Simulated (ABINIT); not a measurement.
# Mo (Im-3m): phonons and their coupling to the electrons, part 2 of 2

How strong is the electron-phonon coupling in Mo (Im-3m)?

ABINIT 10.8.3; DFT PBEsol, scalar-relativistic, plane waves, PseudoDojo norm-conserving pseudopotentials.

So far, electron-phonon coupling constant: step 10 (coupling on the Fermi surface) 0.419. Also logarithmic mean frequency weighted by the coupling (K): step 10 284. The relaxed cell has a = 3.131 Å (conventional setting).

## 11. Electron-phonon sums (continued)

Couplings of single modes at the solved wavevectors; frequencies and widths converted from Hartree. Mode couplings:

```
  q (fractions)  mode  frequency (cm⁻¹)  lambda  linewidth (GHz)
       0.25 0 0     1             117.5  0.1095            10.32
       0.25 0 0     2             136.4  0.0793            10.06
       0.25 0 0     3               202  0.1463            40.68
        0.5 0 0     1             158.1  0.6125            104.4
        0.5 0 0     2             203.6  0.0589            16.67
        0.5 0 0     3             274.6  0.1282            65.96
    0.25 0.25 0     1             191.8  0.1001            25.12
    0.25 0.25 0     2             205.4  0.0847            24.36
    0.25 0.25 0     3             244.5  0.0706            28.76
 0.25 0.25 0.25     1             218.2  0.2475            80.39
 0.25 0.25 0.25     2             218.2  0.2475            80.39
 0.25 0.25 0.25     3             218.2  0.2475            80.39
-0.25 0.25 0.25     1             151.2  0.1774            27.65
-0.25 0.25 0.25     2             151.2  0.1774            27.65
-0.25 0.25 0.25     3             246.8  0.2241            93.12
   0.5 0.5 0.25     1             183.1  0.3559            81.39
   0.5 0.5 0.25     2             226.5  0.1906            66.71
   0.5 0.5 0.25     3             244.9  0.1616            66.06
    0.5 0.5 0.5     1             199.5  0.6641            180.3
    0.5 0.5 0.5     2             199.5  0.6641            180.3
    0.5 0.5 0.5     3             199.5  0.6641            180.3
```

ω_log is not in the output file: it is worked out here from the mode couplings with the weights of the stars. The run also writes an interpolated α²F; it is smeared by 3 meV, which distorts soft spectra, and is not used here.

λ sums to 0.47 on the q mesh, where the acoustic modes at Γ count as zero, against 0.42 by tetrahedra; the strongest single coupling, 0.66, is that of mode 1 at q = (0.5 0.5 0.5).

## 12. Electron-phonon sums

The same sum with Gaussians of 0.27 eV shows how far λ hangs on the way of summing.

eph.abi reads:

```
# electron-phonon driver
optdriver 7
eph_task 1
getwfk_filepath "nscfo_WFK"
getddb_filepath "all_DDB"
getdvdb_filepath "all_DVDB"
ddb_ngqpt 4 4 4
eph_intmeth 1
eph_fsmear 0.01
eph_fsewin 0.15
symdynmat 0
dipdip 0
dipquad 0
quadquad 0
ph_ngqpt 12 12 12
ph_nqshift 1
ph_qshift 0.0 0.0 0.0
ph_intmeth 1
ph_smear 3.0 meV
ph_ndivsm 8
ph_nqpath 6
ph_qpath 
    0.0 0.0 0.0
    0.5 -0.5 0.5
    0.0 0.0 0.5
    0.0 0.0 0.0
    0.25 0.25 0.25
    0.5 -0.5 0.5
prtphdos 0

# basis, mesh and filling
ecut 36.0
ngkpt 24 24 24
nshiftk 1
shiftk 0.0 0.0 0.0
istwfk *1
occopt 7
tsmear 0.01
nband 13
nstep 100
diemac 1000000.0
prtebands 0
prtgsr 0

# cell and atoms
acell 3*1.0 Angstrom
rprim 
    -1.565281039 1.565281039 1.565281039
    1.565281039 -1.565281039 1.565281039
    1.565281039 1.565281039 -1.565281039
ntypat 1
znucl 42
natom 1
typat 1
xred 
    0.0 0.0 0.0
pp_dirpath "./pseudo"
pseudos "Mo.upf"
```

On the command line:

```console
> OMP_NUM_THREADS=1 mpirun -n 4 abinit eph.abi > eph.log
```

Elapsed: 4 min, on 4 MPI ranks of Intel Xeon Platinum 8488C (Sapphire Rapids), shared host; 16 min of CPU time.

Read from the output:

```yaml
electron_phonon_coupling_constant: 0.5554
logarithmic_mean_frequency_weighted_by_the_coupling: 274.1 K
```

Couplings of single modes at the solved wavevectors; frequencies and widths converted from Hartree. Mode couplings:

```
  q (fractions)  mode  frequency (cm⁻¹)  lambda  linewidth (GHz)
       0.25 0 0     1             117.5  0.1002             9.44
       0.25 0 0     2             136.4  0.1052            13.35
       0.25 0 0     3               202  0.1212             33.7
        0.5 0 0     1             158.1  0.6974            118.8
        0.5 0 0     2             203.6   0.062            17.53
        0.5 0 0     3             274.6  0.1039            53.46
    0.25 0.25 0     1             191.8  0.1337            33.55
    0.25 0.25 0     2             205.4  0.0988            28.42
    0.25 0.25 0     3             244.5   0.087            35.45
 0.25 0.25 0.25     1             218.2  0.2037            66.17
 0.25 0.25 0.25     2             218.2  0.2037            66.17
 0.25 0.25 0.25     3             218.2  0.2037            66.17
-0.25 0.25 0.25     1             151.2  0.2667            41.58
-0.25 0.25 0.25     2             151.2  0.2667            41.58
-0.25 0.25 0.25     3             246.8  0.1894             78.7
   0.5 0.5 0.25     1             183.1  0.4505              103
   0.5 0.5 0.25     2             226.5  0.2574            90.07
   0.5 0.5 0.25     3             244.9  0.1905            77.88
    0.5 0.5 0.5     1             199.5   0.813            220.7
    0.5 0.5 0.5     2             199.5   0.813            220.7
    0.5 0.5 0.5     3             199.5   0.813            220.7
```

ω_log is not in the output file: it is worked out here from the mode couplings with the weights of the stars. The run also writes an interpolated α²F; it is smeared by 3 meV, which distorts soft spectra, and is not used here.

λ sums to 0.56 on the q mesh, where the acoustic modes at Γ count as zero, against 0.42 by tetrahedra; the strongest single coupling, 0.81, is that of mode 1 at q = (0.5 0.5 0.5).

## 13. The ways of summing compared

On a dense enough mesh, tetrahedra and narrow Gaussians give the same coupling.

λ by way of summing:

```
Fermi-surface sums  lambda (q mesh)  ω_log (K)  CPU time (s)
        tetrahedra           0.4193      284.4         392.6
 Gaussian 0.005 Ha           0.4749      276.1         926.9
  Gaussian 0.01 Ha           0.5554      274.1         952.6
```

An estimate of Tc was made after this but is left out: it hangs exponentially on λ, which these sums or this cell don't settle.

On the q mesh λ spans 0.42 to 0.56, so the value hangs on the way of summing and is not settled.

## 14. Outcome

| Quantity | Value |
| --- | --- |
| space group after relaxation | Im-3m |
| volume per atom | 15.3 Å³ |
| q mesh | 4×4×4 |
| lowest mode on the q mesh (acoustic ones at the zone centre apart) | 117.5 cm⁻¹ |
| zero-point energy per atom | 36.7 meV |
| heat capacity at 300 K | 23.1 J/(mol atoms K) |
| vibrational entropy at 300 K | 28.0 J/(mol atoms K) |
| electron-phonon coupling constant | 0.419 |
| logarithmic mean frequency weighted by the coupling | 284.4 K |
| density of states at the Fermi level | 0.584 states/eV/cell |
| imaginary modes on the q mesh | none |

These meshes don't fix the electron-phonon coupling of Mo (Im-3m): λ on the q mesh runs from 0.42 to 0.56 with the way of summing. Mo (Im-3m) is dynamically stable on the 4×4×4 mesh; its spectrum reaches 275 cm⁻¹. The base run prints -0.59 GPa, mostly the error of a finite basis; the relaxation, with a smoothed and higher cutoff, had brought the cell to rest. These are harmonic frequencies at zero temperature: anharmonic shifts and linewidths and thermal expansion are left out. In a metal the frequencies hang on the k mesh and the smearing, most of all near Kohn anomalies.

[Host names and launcher messages were left out of these logs when they were recorded.]

[Logs are printed without paths, hosts, clocks, repeated set-up lines and the standing remarks that a program may print on its own settings, such as how far it seeks lower states.]

[Hosts, paths, dates, database ids (printed as entryN), source tags and the programs' standing remarks are cut or masked in the printed files.]
